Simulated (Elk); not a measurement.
# Cost against accuracy in the optics of BeTe, part 2 of 2

Aim: to see which settings the spectrum of BeTe depends on, and what each costs. The cell comes from an older database entry, whose edges can differ from later determinations, mostly by under a per cent.

Elk 11.2.3 (patched build); DFT, LDA, all-electron APW+lo, Dirac cores, scalar-relativistic bands, independent-particle optical response without local fields.

So far. Step 8 (Ground state with TB-mBJ): With TB-mBJ the gap on the mesh is 2.52 eV, against 1.77 eV in the first ground state. Step 9 (Functional TB-mBJ): ε∞ goes from 8.15 to 6.88 and the main peak goes from 5.00 to 5.50 eV, at 4.2 times the base run's time with the bands' step included (this step alone took 1.4 s, against 1.2 s).

The database entry behind the starting cell differs from later determinations by our own check (an axis about 1.5 % short against later determinations), so it need not match the best structure at ambient conditions.

## Step 10: RPA with local fields, TB-mBJ

Local fields let the induced charge screen the field inside the cell, which as a rule lowers ε, most along directions where the density is uneven.

This step: DFT, mBJ, all-electron APW+lo, Dirac cores, scalar-relativistic bands, RPA, optical limit (Elk 11.2.3 (patched build)).

File elk.in:

```
tasks
  320

fxctype
  1

gmaxrf
  2.0

optcomp
  1 1

xctype
  100 208 12

metagga
  .true.

nempty
  12

lorbcnd
  .true.

rgkmax
  7.0

swidth
  0.0055124

wplot
  400 100 0
  0.0 0.58799

sppath
  './'

avec
  0.000000000000 5.234541365213 5.234541365213
  5.234541365213 0.000000000000 5.234541365213
  5.234541365213 5.234541365213 0.000000000000

atoms
  2
  'Te.in'
  1
  0.750000000000 0.750000000000 0.750000000000   0.000 0.000 0.000
  'Be.in'
  1
  0.000000000000 0.000000000000 0.000000000000   0.000 0.000 0.000

ngridk
  10 10 10
```

On the command line:

```bash
$ OMP_NUM_THREADS=4 elk
```

Numbers of over 12 decimals in the logs are rounded to 6 here.

The program printed:

```text
┌─────────────────────────────────┐
│ Elk code version 11.2.3 started │
└─────────────────────────────────┘

Info(readinput): parameters set by metagga option
 lmaxi : 2
 gmaxvr :    16.00000000
 nrmtscf :    3.000000000
 msmgmt : 4
 epspot :    1000000.000
 epsengy :   0.1000000000E-05
 rminall :   0.1000000000E-04

┌────────────────────┐
│ Current task : 320 │
└────────────────────┘

Info(findsymcrys): atomic basis shift (lattice) :
  0.2500000000      0.2500000000      0.2500000000
See GEOMETRY.OUT for new atomic positions

Info(tddftlr):
 Dielectric tensor written to EPSILON_TDDFT_ij.OUT
 Inverse written to EPSINV_TDDFT_ij.OUT
 Macroscopic part written to EPSM_TDDFT_ij.OUT
 for components
  i = 1, j = 1

 Faraday angle parameters Δδ and Δβ written to FARADAY.OUT
 MOKE Kerr angle written to KERR_TDDFT.OUT
 Magnetic linear dichroism (MLD) spectrum written to MLD.OUT

 Note that the q-vector is zero and therefore the head of the
 tensor is a 3 × 3 matrix and the wings are 3 × ngrf matrices

┌──────────────────┐
│ Elk code stopped │
└──────────────────┘
```

Wall time 3.9 min (4 threads of Arm Neoverse V1, shared host); peak memory 0.12 GiB.

Numbers from this step:

```
electronic dielectric constant ε∞, mean over x, y and z (by symmetry where fewer were run) : 5.947
main peak of Im epsilon, first axis                                                        : 5.551 eV
```

TB-mBJ gaps from this build of Elk lie 0.1 to 0.25 eV off published all-electron values in test cases.

The runs together. The Im ε by photon energy; read off at these points:

```tsv
photon energy (eV)	functional TB-mBJ	RPA with local fields, TB-mBJ
0.00	0	-
0.50	0.0254	0.0199
1.00	0.0533	0.0418
1.50	0.0873	0.0681
2.00	0.133	0.103
2.50	0.200	0.154
3.00	0.314	0.238
3.50	0.551	0.411
4.00	1.42	1.02
4.50	6.14	4.23
5.00	12.0	8.54
5.50	26.0	19.2
5.56	24.9	20.0
6.00	14.5	10.9
6.50	18.0	16.3
7.00	8.92	9.91
7.50	4.22	4.44
8.00	3.96	3.43
8.50	5.18	4.29
9.00	3.73	3.74
9.50	1.98	2.52
10.00	1.99	2.06
10.50	1.61	1.61
11.00	1.56	1.79
11.50	1.28	1.35
12.00	1.18	1.44
12.50	0.773	0.846
13.00	0.847	1.03
13.50	0.639	0.693
14.00	0.666	0.671
14.50	0.519	0.612
15.00	0.529	0.597
15.50	0.462	0.473
```

Against “functional TB-mBJ”: ε∞ goes from 6.88 to 5.95 and the main peak goes from 5.50 to 5.55 eV, at 4.7 times that run's time with the bands' step included (this step alone took 3.9 min, against 1.4 s).

## Step 11: Bootstrap kernel, TB-mBJ

This step: DFT, mBJ, all-electron APW+lo, Dirac cores, scalar-relativistic bands, linear-response TDDFT with the bootstrap kernel, optical limit (Elk 11.2.3 (patched build)).

elk.in: that of step 10 with these lines changed.

```diff
@@ -4,3 +4,3 @@
 fxctype
-  1
+  210
```

On the command line:

```bash
$ OMP_NUM_THREADS=4 elk
```

The program printed:

```text
┌─────────────────────────────────┐
│ Elk code version 11.2.3 started │
└─────────────────────────────────┘

Info(readinput): parameters set by metagga option
 lmaxi : 2
 gmaxvr :    16.00000000
 nrmtscf :    3.000000000
 msmgmt : 4
 epspot :    1000000.000
 epsengy :   0.1000000000E-05
 rminall :   0.1000000000E-04

┌────────────────────┐
│ Current task : 320 │
└────────────────────┘

Info(findsymcrys): atomic basis shift (lattice) :
  0.2500000000      0.2500000000      0.2500000000
See GEOMETRY.OUT for new atomic positions
Info(tddftlr): done 10 bootstrap iterations
 head of matrix v⁻¹⸍² f_xc v⁻¹⸍² :   0.1256394701
  multiplied by -4π gives α :   -1.578832145

Info(tddftlr):
 Dielectric tensor written to EPSILON_TDDFT_ij.OUT
 Inverse written to EPSINV_TDDFT_ij.OUT
 Macroscopic part written to EPSM_TDDFT_ij.OUT
 for components
  i = 1, j = 1

 Faraday angle parameters Δδ and Δβ written to FARADAY.OUT
 MOKE Kerr angle written to KERR_TDDFT.OUT
 Magnetic linear dichroism (MLD) spectrum written to MLD.OUT

 Note that the q-vector is zero and therefore the head of the
 tensor is a 3 × 3 matrix and the wings are 3 × ngrf matrices

┌──────────────────┐
│ Elk code stopped │
└──────────────────┘
```

Wall time 4 min (4 threads); peak memory 0.12 GiB.

Numbers from this step:

* electronic dielectric constant ε∞, mean over x, y and z (by symmetry where fewer were run): 6.556
* main peak of Im epsilon, first axis: 5.430 eV

TB-mBJ gaps from this build of Elk lie 0.1 to 0.25 eV off published all-electron values in test cases.

The Im ε has structure finer than the step of the table below, so its rows give means over 0.5 eV, whole bins alone (the curve runs from 0.0400 to 16.0 eV). Peaks (eV: height): RPA with local fields, TB-mBJ 5.56: 20.0, 6.52: 16.3; bootstrap kernel, TB-mBJ 5.44: 23.7, 6.44: 14.3.

The runs together. Im ε against photon energy; means over each step:

```tsv
photon energy (eV)	RPA with local fields, TB-mBJ	bootstrap kernel, TB-mBJ
0.5	0.0200	0.0253
1.0	0.0420	0.0535
1.5	0.0685	0.0881
2.0	0.104	0.135
2.5	0.155	0.207
3.0	0.242	0.335
3.5	0.424	0.624
4.0	1.15	1.92
4.5	4.35	8.03
5.0	8.52	14.7
5.5	16.1	19.2
6.0	11.3	11.5
6.5	14.5	12.5
7.0	9.42	6.94
7.5	4.56	3.55
8.0	3.31	2.89
8.5	4.17	3.78
9.0	3.91	3.44
9.5	2.74	2.34
10.0	1.97	1.76
10.5	1.68	1.53
11.0	1.69	1.54
11.5	1.37	1.27
12.0	1.39	1.28
12.5	0.945	0.884
13.0	0.993	0.930
13.5	0.722	0.680
14.0	0.715	0.683
14.5	0.656	0.623
15.0	0.569	0.545
15.5	0.485	0.470
```

Against “RPA with local fields, TB-mBJ”: ε∞ goes from 5.95 to 6.56 and the main peak goes from 5.55 to 5.43 eV, at about the same cost with the bands' step included (this step alone took 4 min, against 3.9 min).

## Step 12: Ground state with TB-mBJ and spin-orbit coupling

This step: DFT, mBJ, all-electron APW+lo, Dirac cores, scalar-relativistic bands with second-variational spin-orbit coupling, ground state (Elk 11.2.3 (patched build)).

elk.in: that of step 11 with these lines changed.

```diff
@@ -1,12 +1,4 @@
 tasks
-  320
-
-fxctype
-  210
-
-gmaxrf
-  2.0
-
-optcomp
-  1 1
+  1
+  120
 
@@ -27,8 +19,16 @@
 
+spinorb
+  .true.
+
+cmagz
+  .true.
+
 swidth
-  0.0055124
+  0.0018375
 
-wplot
-  400 100 0
-  0.0 0.58799
+maxscl
+  100
+
+epsengy
+  1e-05
```

On the command line:

```bash
$ OMP_NUM_THREADS=4 elk
```

The program printed:

```text
            :   0.8265113582E-21
  species : 2 (Be)
   atom 1                    :   0.7881288948E-22
 total in muffin-tins        :   0.9053242476E-21
 total moment                :  -0.1335093391E-19

Tran-Blaha '09 constant c :    1.180933944

┌─────────────────┐
│ Loop number : 2 │
└─────────────────┘

Energies :
 Fermi                       :     0.233116
 sum of occupied eigenvalues :     -4143.0127703282
 electron kinetic            :      7207.2918732117
 core electron kinetic       :      7039.5774875038
[...]
Moments :
 interstitial                :  -0.1765871460E-20
 muffin-tins
  species : 1 (Te)
   atom 1                    :   0.7347767656E-21
  species : 2 (Be)
   atom 1                    :   0.1429818863E-21
 total in muffin-tins        :   0.8777586519E-21
 total moment                :  -0.8881128077E-21

Tran-Blaha '09 constant c :    1.180933557

┌──────────────────────────────┐
│ Self-consistent loop stopped │
└──────────────────────────────┘

Warning : core states of species 1 leak from the muffin-tin :   0.3941252722E-03

Warning : core states of species 2 leak from the muffin-tin :   0.8789039280E-03

Wrote STATE.OUT
[key lines of the parts left out:]
total energy                :     -6632.4433919134
```

Elapsed: 39 s, on 4 threads; peak memory 0.38 GiB.

Numbers from this step:

```
Fermi energy           : 6.343 eV
gap on the k-mesh      : 2.244 eV
direct gap on the mesh : 3.847 eV
total moment           : -8.88e-22 μB
```

With TB-mBJ and spin-orbit coupling the gap on the mesh is 2.24 eV, against 1.77 eV in the first ground state.

## Step 13: Spin-orbit coupling, TB-mBJ

Spin-orbit coupling splits p, d and f bands, most on heavy atoms, and doubles the states to solve for.

This step: DFT, mBJ, all-electron APW+lo, Dirac cores, scalar-relativistic bands with second-variational spin-orbit coupling, independent-particle optical response without local fields (Elk 11.2.3 (patched build)).

elk.in: that of step 12 with these lines changed.

```diff
@@ -1,4 +1,6 @@
 tasks
-  1
-  120
+  121
+
+optcomp
+  1 1
 
@@ -26,9 +28,7 @@
 swidth
-  0.0018375
+  0.0055124
 
-maxscl
-  100
-
-epsengy
-  1e-05
+wplot
+  400 100 0
+  0.0 0.58799
```

On the command line:

```bash
$ OMP_NUM_THREADS=4 elk
```

The program printed:

```text
┌─────────────────────────────────┐
│ Elk code version 11.2.3 started │
└─────────────────────────────────┘

Info(readinput): parameters set by metagga option
 lmaxi : 2
 gmaxvr :    16.00000000
 nrmtscf :    3.000000000
 msmgmt : 4
 epspot :    1000000.000
 epsengy :   0.1000000000E-05
 rminall :   0.1000000000E-04

┌────────────────────┐
│ Current task : 121 │
└────────────────────┘

Warning(chksvso): spin-orbit splittings by the second variation are low [figures from our tests cut]: local-orbitals by j (lorbdm 7 and 8, zora) mend levels alone

Info(findsymcrys): atomic basis shift (lattice) :
  0.2500000000      0.2500000000      0.2500000000
See GEOMETRY.OUT for new atomic positions

Info(dielectric):
 dielectric tensor written to EPSILON_ij.OUT
 optical conductivity written to SIGMA_ij.OUT
 for components
  i = 1, j = 1

┌──────────────────┐
│ Elk code stopped │
└──────────────────┘
```

Run time: 4.2 s. Hardware: 4 threads; peak memory 0.05 GiB; 16 s of CPU time.

This step gave:

```
electronic dielectric constant ε∞, mean over x, y and z (by symmetry where fewer were run) : 6.914
main peak of Im epsilon, first axis                                                        : 5.463 eV
```

TB-mBJ gaps from this build of Elk lie 0.1 to 0.25 eV off published all-electron values in test cases.

The Im ε has structure finer than the step of the table below, so its rows give means over 0.5 eV, whole bins alone (the curve runs from 0 to 16.0 eV). Peaks (eV: height): functional TB-mBJ 5.52: 26.0, 6.44: 18.9; spin-orbit coupling, TB-mBJ 5.48: 23.9, 6.36: 18.2.

The runs together. Table of Im ε by photon energy; means over each step:

```tsv
photon energy (eV)	functional TB-mBJ	spin-orbit coupling, TB-mBJ
0.5	0.0255	0.0261
1.0	0.0536	0.0549
1.5	0.0878	0.0902
2.0	0.134	0.138
2.5	0.202	0.211
3.0	0.319	0.341
3.5	0.569	0.683
4.0	1.60	2.29
4.5	6.23	6.31
5.0	12.3	12.6
5.5	21.4	20.2
6.0	14.7	15.2
6.5	16.3	15.4
7.0	8.63	8.36
7.5	4.32	4.88
8.0	3.72	3.83
8.5	4.60	4.38
9.0	3.67	3.69
9.5	2.22	2.34
10.0	1.84	1.87
10.5	1.62	1.61
11.0	1.52	1.53
11.5	1.29	1.26
12.0	1.15	1.15
12.5	0.846	0.887
13.0	0.823	0.796
13.5	0.652	0.668
14.0	0.672	0.672
14.5	0.563	0.571
15.0	0.504	0.512
15.5	0.459	0.447
```

Against “functional TB-mBJ”: ε∞ goes from 6.88 to 6.91 and the main peak goes from 5.50 to 5.46 eV, in 69 % of that run's time with the bands' step included (this step alone took 4.2 s, against 1.4 s). Some of the saving comes from restarting its ground state from the converged density.

## Step 14: Runs side by side

Times include the step that made the bands; memory is that of the last step alone.

Times are for 4 threads of Arm Neoverse V1, shared host. Results by setting:

```tsv
no.	run	electronic dielectric constant ε∞, mean over x, y and z (by symmetry where fewer were run)	main peak of Im epsilon, first axis (eV)	time	memory (GiB)
1	independent particles	8.146	5.000	15 s	0.04
2	RPA with local fields	7.101	5.045	2.7 min	0.11
3	bootstrap kernel	7.746	4.957	2.7 min	0.12
4	functional PBE	8.043	5.048	18 s	0.04
5	functional TB-mBJ	6.885	5.502	63 s	0.05
6	RPA with local fields, TB-mBJ	5.947	5.551	4.9 min	0.12
7	bootstrap kernel, TB-mBJ	6.556	5.430	5 min	0.12
8	spin-orbit coupling, TB-mBJ	6.914	5.463	43 s	0.05
```

## Step 15: Summary of results

| Item | Value |
| --- | --- |
| electronic dielectric constant ε∞, mean over x, y and z (by symmetry where fewer were run) (independent particles) | 8.15 |
| main peak of Im epsilon, first axis | 5.00 eV |

**Reading.** ε∞ moves most in “RPA with local fields, TB-mBJ” (-27 %), “bootstrap kernel, TB-mBJ, local fields included” (-20 %) and “functional TB-mBJ” (-15 %). It changes by under 1 % in “spin-orbit coupling, TB-mBJ, against functional TB-mBJ”. On the mesh the gap is 1.77 eV and the least direct gap 3.58 eV, so on this mesh the band edges lie at different points. With PBE the gap on the mesh is 1.86 eV, against 1.77 eV in the first ground state. With TB-mBJ the gap on the mesh is 2.52 eV, against 1.77 eV in the first ground state. With TB-mBJ and spin-orbit coupling the gap on the mesh is 2.24 eV, against 1.77 eV in the first ground state. Across the runs of step 14 the electronic dielectric constant ε∞, mean over x, y and z (by symmetry where fewer were run) runs from 5.95 (RPA with local fields, TB-mBJ) to 8.15 (independent particles), while the wall time spans a factor of 20. In the base spectrum excitons and phonon-assisted transitions are missing, and so are local fields; LDA gaps are as a rule too small, which pulls the onset down and ε∞ up. Long-range and bootstrap kernels model the attraction of electron and hole only roughly. Spin-orbit coupling is left out of the base run although heavy atoms are present. The sum runs over mesh points, so small or evenly spaced maxima can still be ripples of the mesh.

[Machine, clock and banner lines and Python warnings are left out of the logs.]

[Logs are printed without paths, hosts, clocks, repeated set-up lines and the standing remarks that a program may print on its own settings, such as how far it seeks lower states.]

[Hosts, paths, dates, database ids (printed as entryN), source tags and the programs' standing remarks are cut or masked in the printed files.]
